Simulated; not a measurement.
## SmCd (P4/mmm): phonons and vibrational spectra

The cell of SmCd (P4/mmm) is at rest. What are its phonons? After the zone centre comes a 2×2×2 q mesh on a 12×12×6 k mesh.

Method: DFT PBEsol, scalar-relativistic, plane waves, PAW.

In doubt: a part-filled 4f shell, where there is one, can sit in one of many states, so energies may not be the lowest and differences between runs may mislead; derivatives with an open 4f shell can jump between states, which bears on forces and vibrations.

## (1) The starting structure

It takes space group P4/mmm (No. 123, tetragonal). The conventional cell has a = 3.792 Å, b = 3.792 Å, c = 3.862 Å, α = 90.00°, β = 90.00°, γ = 90.00°. Sm has 8 Cd at 3.30 Å nearest. Cd has 8 Sm at 3.30 Å nearest. Farther neighbours are not listed.

## (2) Linear response at the zone centre

The cell comes from relaxations at this level that are not shown. The zone centre comes first: it holds the modes that light can see, as far as symmetry allows. No field response is asked, since the mesh shows no gap.

input.yaml reads:

```yaml
crystal:
  lattice:
    - [3.7922672252, 0.0, 0.0]
    - [0.0, 3.7922672252, 0.0]
    - [0.0, 0.0, 7.7237984585]
  atoms:
    - { symbol: Sm, position: [0.5, 0.5, 0.25], spin: 6.3 }
    - { symbol: Sm, position: [0.5, 0.5, 0.75], spin: -6.3 }
    - { symbol: Cd, position: [0.0, 0.0, 0.0] }
    - { symbol: Cd, position: [0.0, 0.0, 0.5] }
kpoints:
  mp_grid: { grid: [12, 12, 6] }
hamiltonian:
  xc: pbesol
scf:
  occupations: { method: gaussian, width: 0.15 }
output:
  eigenvalues: true
  populations: true
magnetization:
  spin_polarized: true
phonons:
  method: dfpt
```

Started as:

```console
$ dft run input.yaml --threads 8 --pin off --max-ram 14336MiB --backend cpu --events-out ev --progress --plain --runs-dir out
```

Numbers of over 12 decimals in the logs are rounded to 6 here.

Output:

```text
Warning: where an SCF of this run starts from atoms to list the orders of its open shells, Sm (site 0, from 0) starts with 5.22 μB on its 4f shell and 0.78 μB on its 5d shell, in the place of the 6.30 μB that the deck gives it: its open shells can hold no more by Hund's first rule. To start from spheres of the given moment, type scf.initial_density.shell_occupations: []
Warning: where an SCF of this run starts from atoms to list the orders of its open shells, Sm (site 1, from 0) starts with -5.22 μB on its 4f shell and -0.78 μB on its 5d shell, in the place of the -6.30 μB that the deck gives it: its open shells can hold no more by Hund's first rule. To start from spheres of the given moment, type scf.initial_density.shell_occupations: []
Sm: projections on atomic orbitals take those of the free atom [Kr 4d10] 4f6 5s2 5p6 5d0 6s2, of charge +0.00 (hamiltonian.pseudopotentials.projection_atoms); the dataset's partial waves leave at most 1.0e-3 of an orbital's norm unspanned inside its sphere
zone centre: on kpoints.mp_grid the ground state, and the responses unless they are solved on pairs of k-points, stand on 196 of the mesh's 864 k-points, reduced under 4 symmetry operations, with k and −k counted as one. Each operation leaves every solved displacement unchanged or reverses it
Engine: dft, x86_64-unknown-linux-gnu
Pseudopotentials: kind: paw
Pseudopotential: Sm, paw, valence charge 16, recommended cutoff 420 eV (normal), Sm.paw
Pseudopotential: Cd, paw, valence charge 20, recommended cutoff 420 eV (normal), Cd.paw
Functional definition: PBEsol
  exchange = pbesol_x
  correlation = pbesol_c
Crystal: 4 atoms, lattice volume = 111.078 Å³
Basis set: ecut = 420 eV, 2161 PW (Γ), exchange–correlation on 54×54×108 points (8 copies of the dense FFT grid, shifted against one another)
Bands: 51, of which v1, the nominal top of the filled ones, is band 36 counted from 1 (35 counted from 0)
Symmetry: 16 space group operations
Space group: P4/mmm (ITA 123), of the structure as read, at distance tolerance 4.8e-5 Å
Magnetic group: BNS 123.348 (UNI 1008), of the structure as read, at distance tolerance 4.8e-5 Å
k-points: 112 of 864
Non-local potential: Sm, projectors of the file, l = 0: 3, l = 1: 2, l = 2: 2, l = 3: 3
Non-local potential: Cd, projectors of the file, l = 0: 3, l = 1: 2, l = 2: 2, l = 3: 1
PAW form: soft (Blöchl's): semilocal exchange-correlation on the pseudo side does not see the compensation charge
PAW frozen core: Sm, regenerated for the run's functional, and the local potential with it (the file was generated under x = pbe(κ = 0.804, μ = 0.219515), c = pbe(β = 0.066725))
PAW frozen core: Cd, regenerated for the run's functional, and the local potential with it (the file was generated under x = pbe(κ = 0.804, μ = 0.219515), c = pbe(β = 0.066725))
PAW one-centre angular grid: Sm, 590 points (default); XC on 64 Gauss nodes
PAW one-centre angular grid: Cd, 590 points (default); XC on 64 Gauss nodes
Initial density: superposition of atomic densities (chi_scale 0.1, normalization cell)
Starting moments: Σ|m| = 12.6 μB on 2 of 4 sites
Starting magnetic order: antiferromagnet; a translation exchanges its spin sublattices: spin-degenerate at every k-point
Initial wavefunctions: pseudopotential atomic-orbital guess
Functional: x = pbesol(κ = 0.804, μ = 0.123457), c = pbesol(β = 0.046)
SCF 1 converged in 12 iterations: F = -32659.024546 eV  dr2 = 8.36e-8
  greatest PAW one-centre occupation: 1.000 electrons in one spin orbital (limit 2), on the Cd atom at site 3 (counted from 0), in its partial waves of l = 0
a single point of the input's cell can leave the moments in the input for a lower state (scf.lower_state_search): this run first made a single point of its cell. This run's own SCFs start from the density of the state that the single point found, with the moments in the input. The single point stayed on the moments in the input.
k-points: 196 of 864 (irreducible under 4 space group operations, time reversal used)
Initial density: read from a saved state, or passed on in memory by an earlier SCF of this step, an earlier step, the calling program or the single point that the run made first
Stability of the state it starts from, as read at its close in the collinear treatment: not read negative (Ritz values of 1 − χ₀K, real part plus size of imaginary part, from 0.62 to 0.87, by its mixing steps under the symmetry group of the SCF that read it); its run was given moments
Starting moments: Σ|m| = 12.6 μB on 2 of 4 sites; this step starts from the density that it was given
iter 1 solved again at ethr=2.43e-8 eV; its pass at ethr=3.10e-3 eV (dr2=1.75e-5 eV) is discarded
SCF iter   1: F=—  HF=-32659.024548 eV  |F-HF|=—  |Δ(HF+E_count)|=         —  Δρ=8.35e-7 (↑8.35e-7 ↓8.35e-7)  dr2=2.42e-9  dr2_m=2.02e-10  M=0.000 μB ∫|m|=11.975 μB  β_m=0.65  ethr=2.43e-8  ⟨swp⟩=4.0  Hψ=66366  notcnv=0
preconditioner: auto → Kerker (q_TF=auto, 2.538 Å⁻¹)  [metal: Δε(μ)=0.002 eV  Ē_g=10.611 eV  σ=0.150 eV  W_gap=0.01  n_scr=38 (ndim 8)  ℏωp=25.4 eV  f_vac=0.000  D(μ)=17.29/eV (n_scr^D=296)]
spin=Collinear: Kerker preconditioning applied to the charge; magnetization (m = ρ↑ − ρ↓) channel mixes plain (no charge-response kernel on spin).
SCF iter   2: F=—  HF=-32659.024546 eV  |F-HF|=—  |Δ(HF+E_count)|=   1.99e-6  Δρ=3.91e-7 (↑3.91e-7 ↓3.91e-7)  dr2=7.80e-10  dr2_m=1.66e-11  M=0.000 μB ∫|m|=11.975 μB  β_m=0.52  ethr=3.36e-12  ⟨swp⟩=3.0  Hψ=21775  notcnv=0
SCF iter   3: F=—  HF=-32659.024546 eV  |F-HF|=—  |Δ(HF+E_count)|=  7.28e-12  Δρ=3.24e-7 (↑3.24e-7 ↓3.24e-7)  dr2=4.79e-10  dr2_m=1.77e-11  M=0.000 μB ∫|m|=11.975 μB  β_m=0.76  ethr=1.08e-12  ⟨swp⟩=2.0  Hψ=11314  notcnv=0
SCF iter   4: F=—  HF=-32659.024546 eV  |F-HF|=—  |Δ(HF+E_count)|=  3.02e-10  Δρ=8.49e-8 (↑8.49e-8 ↓8.49e-8)  dr2=2.20e-11  dr2_m=1.47e-12  M=0.000 μB ∫|m|=11.975 μB  β_m=0.77  ethr=1.00e-12  ⟨swp⟩=2.0  Hψ=15684  notcnv=0
SCF iter   5: F=—  HF=-32659.024546 eV  |F-HF|=—  |Δ(HF+E_count)|=  1.82e-11  Δρ=7.11e-8 (↑7.11e-8 ↓7.11e-8)  dr2=1.88e-11  dr2_m=2.33e-12  M=0.000 μB ∫|m|=11.975 μB  β_m=0.88  ethr=1.00e-12  ⟨swp⟩=1.0  Hψ=9996  notcnv=0
SCF iter   6: F=—  HF=-32659.024546 eV  |F-HF|=—  |Δ(HF+E_count)|=  3.64e-12  Δρ=4.06e-8 (↑4.06e-8 ↓4.06e-8)  dr2=6.44e-12  dr2_m=4.04e-13  M=0.000 μB ∫|m|=11.975 μB  β_m=0.94  ethr=1.00e-12  ⟨swp⟩=1.0  Hψ=9996  notcnv=0
SCF iter   7: F=-32659.024546 eV  HF=-32659.024546 eV  |F-HF|=0.00e0  |Δ(HF+E_count)|=  3.64e-12  Δρ=3.30e-8 (↑3.30e-8 ↓3.30e-8)  dr2=1.59e-12  dr2_m=6.45e-13  M=0.000 μB ∫|m|=11.975 μB  ethr=1.00e-12  ⟨swp⟩=4.5  Hψ=41061  notcnv=0
SCF 2 converged in 7 iterations: F = -32659.024546 eV  dr2 = 1.59e-12
DFPT response loops at Γ: preconditioner auto → Kerker (q_TF=auto, 2.538 Å⁻¹) (partly filled bands, converged f_vac=0.000); β = 1.00, the filter's whole step (`scf.mixing.beta` (0.30) is not read by the response loops under this deck's `scf.mixing.preconditioner`; to damp them name `kerker` or `kerker_dos`, under which they read `scf.mixing.beta`, and type it under 1.00, their step now; both keys bind the ground state too); Broyden in place of MSR1
SCF converged after 7 iterations
Magnetization: 0.0000 μB (36.0000 up, 36.0000 down)
Absolute magnetization: 11.9826 μB (∫|ρ↑−ρ↓|, with the PAW one-centre terms)
Spin contamination: 5.4893 ħ² per cell (⟨S²⟩ above its minimum at these occupations)
Per-site moments (μB) at R_I (Å): [(5.731184, 1.363075), (-5.731184, 1.363075), (3.050038028656808e-16, 1.363075), (-2.771036082894374e-16, 1.363075)]
Free energy (F): -32659.024546 eV
Harris-Foulkes:  -32659.024546 eV  (|F-HF|=0.00e0)
Internal energy: -32658.829988 eV  (E = F + TS)
E sigma→0 (E₀):  -32658.927267 eV
Entropy (-TS):   -0.194558 eV (-48.639 meV/atom)
Fermi energy:    12.570406 eV
--- Per-component energies (eV) ---
  E_band       = -839.814570
  E_kinetic    = 1677.764517
  E_local      = -9489.994279  (includes V_loc(G=0)·N_el)
  E_nonlocal   = 880.342836
  E_hartree    = 4214.606586
  E_xc         = -700.725704
  E_vxc        = -826.068107  (∫ρ·V_xc dr)
  E_paw        = -20280.862228  (= ΣΔE_a)
  E_vpaw       = -1511.072825  (= ΣTr[D̂ρ^β])
  E_aug_tail   = 0.000024  (compensation charges beyond the density's cutoff)
  E_ewald      = -8961.669177
  E_core_change = 1.707435  (= ΣΔE_core)
  E_smearing   = -0.194558  (= −TS)
  E_closure    = 0.000000  (closes the sum)
  Σ components = -32659.024546   (vs F -32659.024546, Δ=0.00e0)
--- Band table (eV; the first three rows and the last of 392) ---
  k-point 0 ↑: bands = [... 32 lower, 12.3201, 12.4393, 12.4977, 12.4977, 12.8416, 13.1488, 13.7282, 14.3593, ... 11 higher]
  k-point 1 ↑: bands = [... 32 lower, 12.3185, 12.4390, 12.4969, 12.4969, 12.8436, 13.1133, 13.7233, 14.4444, ... 11 higher]
  k-point 2 ↑: bands = [... 32 lower, 12.3153, 12.4385, 12.4954, 12.4954, 12.8476, 12.9005, 13.7135, 14.6722, ... 11 higher]
  k-point 195 ↓: bands = [... 32 lower, 12.0961, 12.2726, 12.2726, 12.3468, 12.5828, 12.6771, 12.6771, 14.5223, ... 11 higher]
--- Phonons (Γ-DFPT): 6 representative perturbations + reference, on 196 of 864 k-points (Σ response iterations 39) ---
  k mesh reduced under 4 symmetry operations, with k and −k counted as one. Each operation leaves every solved displacement unchanged or reverses it
  ASR residual: 8.262e-5 → 0.000e0 eV/Å²; symmetrization residual: 7.132e-5 eV/Å²
  ASR residual per site (eV/Å²): 8.26e-5 4.52e-5 5.48e-5 5.48e-5
  Γ frequencies (cm⁻¹): 0.00 0.00 0.00 74.74 75.34 75.34 85.46 85.46 89.62 108.06 108.06 110.08
  non-analytic LO–TO correction: not included (Born effective charges unavailable; polar crystals: no LO–TO splitting at Γ)
--- Löwdin populations: 4 sites ---
  site symbol       q [e]    m [muB]
     0     Sm     16.8284     6.0395
     1     Sm     16.8284    -6.0395
     2     Cd     18.9307     0.0000
     3     Cd     18.9307     0.0000
  spilling = 0.006693 (of n_electrons = 72.000000)
```

The job ended after 1.7 min (8 threads of AMD EPYC 9R45, shared host; peak memory 5.1 GiB).

The column dr2 measures how far the density is from self-consistency, as an energy; F and HF (Harris–Foulkes) agree once it is small.

This step gave:

```
absolute magnetization                                  : 11.98 μB
site moments                                            : 5.731, -5.731, 3.05e-16, -2.77e-16 μB
volume per atom                                         : 27.77 Å³
gap on the k-mesh                                       : 0 eV
sum-rule residual before enforcement                    : 8.26e-5 eV/Å²
highest optical mode at the zone centre (no LO-TO term) : 110.1 cm⁻¹
lowest optical zone-centre mode                         : 74.74 cm⁻¹
```

Patterns of degenerate modes are one choice out of their space. Modes at Γ, with each element's share of the kinetic energy:

```
mode  frequency (cm⁻¹)  Sm %  Cd %
   1               0.0    57    43
   2               0.0    57    43
   3               0.0    57    43
   4              74.7     0   100
   5              75.3   100     0
   6              75.3   100     0
   7              85.5     0   100
   8              85.5     0   100
   9              89.6   100     0
  10             108.1    43    57
  11             108.1    43    57
  12             110.1    43    57
```

Displacements in mode 4 (74.7 cm⁻¹), the largest set to 1:
```
Sm1  0.00  0.00  0.00
Sm2  0.00  0.00  0.00
Cd3  0.00  0.00 -1.00
Cd4  0.00  0.00  1.00
```

Displacements in mode 9 (89.6 cm⁻¹), the largest set to 1:
```
Sm1  0.00  0.00  1.00
Sm2  0.00  0.00 -1.00
Cd3  0.00  0.00  0.00
Cd4  0.00  0.00  0.00
```

Before it was imposed, the acoustic sum rule was missed by 8.3e-5 eV/Å². Small misses are needed for a sound result but don't prove that mesh and cutoff are converged. The lowest optical mode is real, 74.7 cm⁻¹.

(Part 1 of 2 ends here.)

[Logs are printed without paths, hosts, clocks, repeated set-up lines and the standing remarks that a program may print on its own settings, such as how far it seeks lower states.]

[Hosts, paths, dates, database ids (printed as entryN), source tags and the programs' standing remarks are cut or masked in the printed files.]
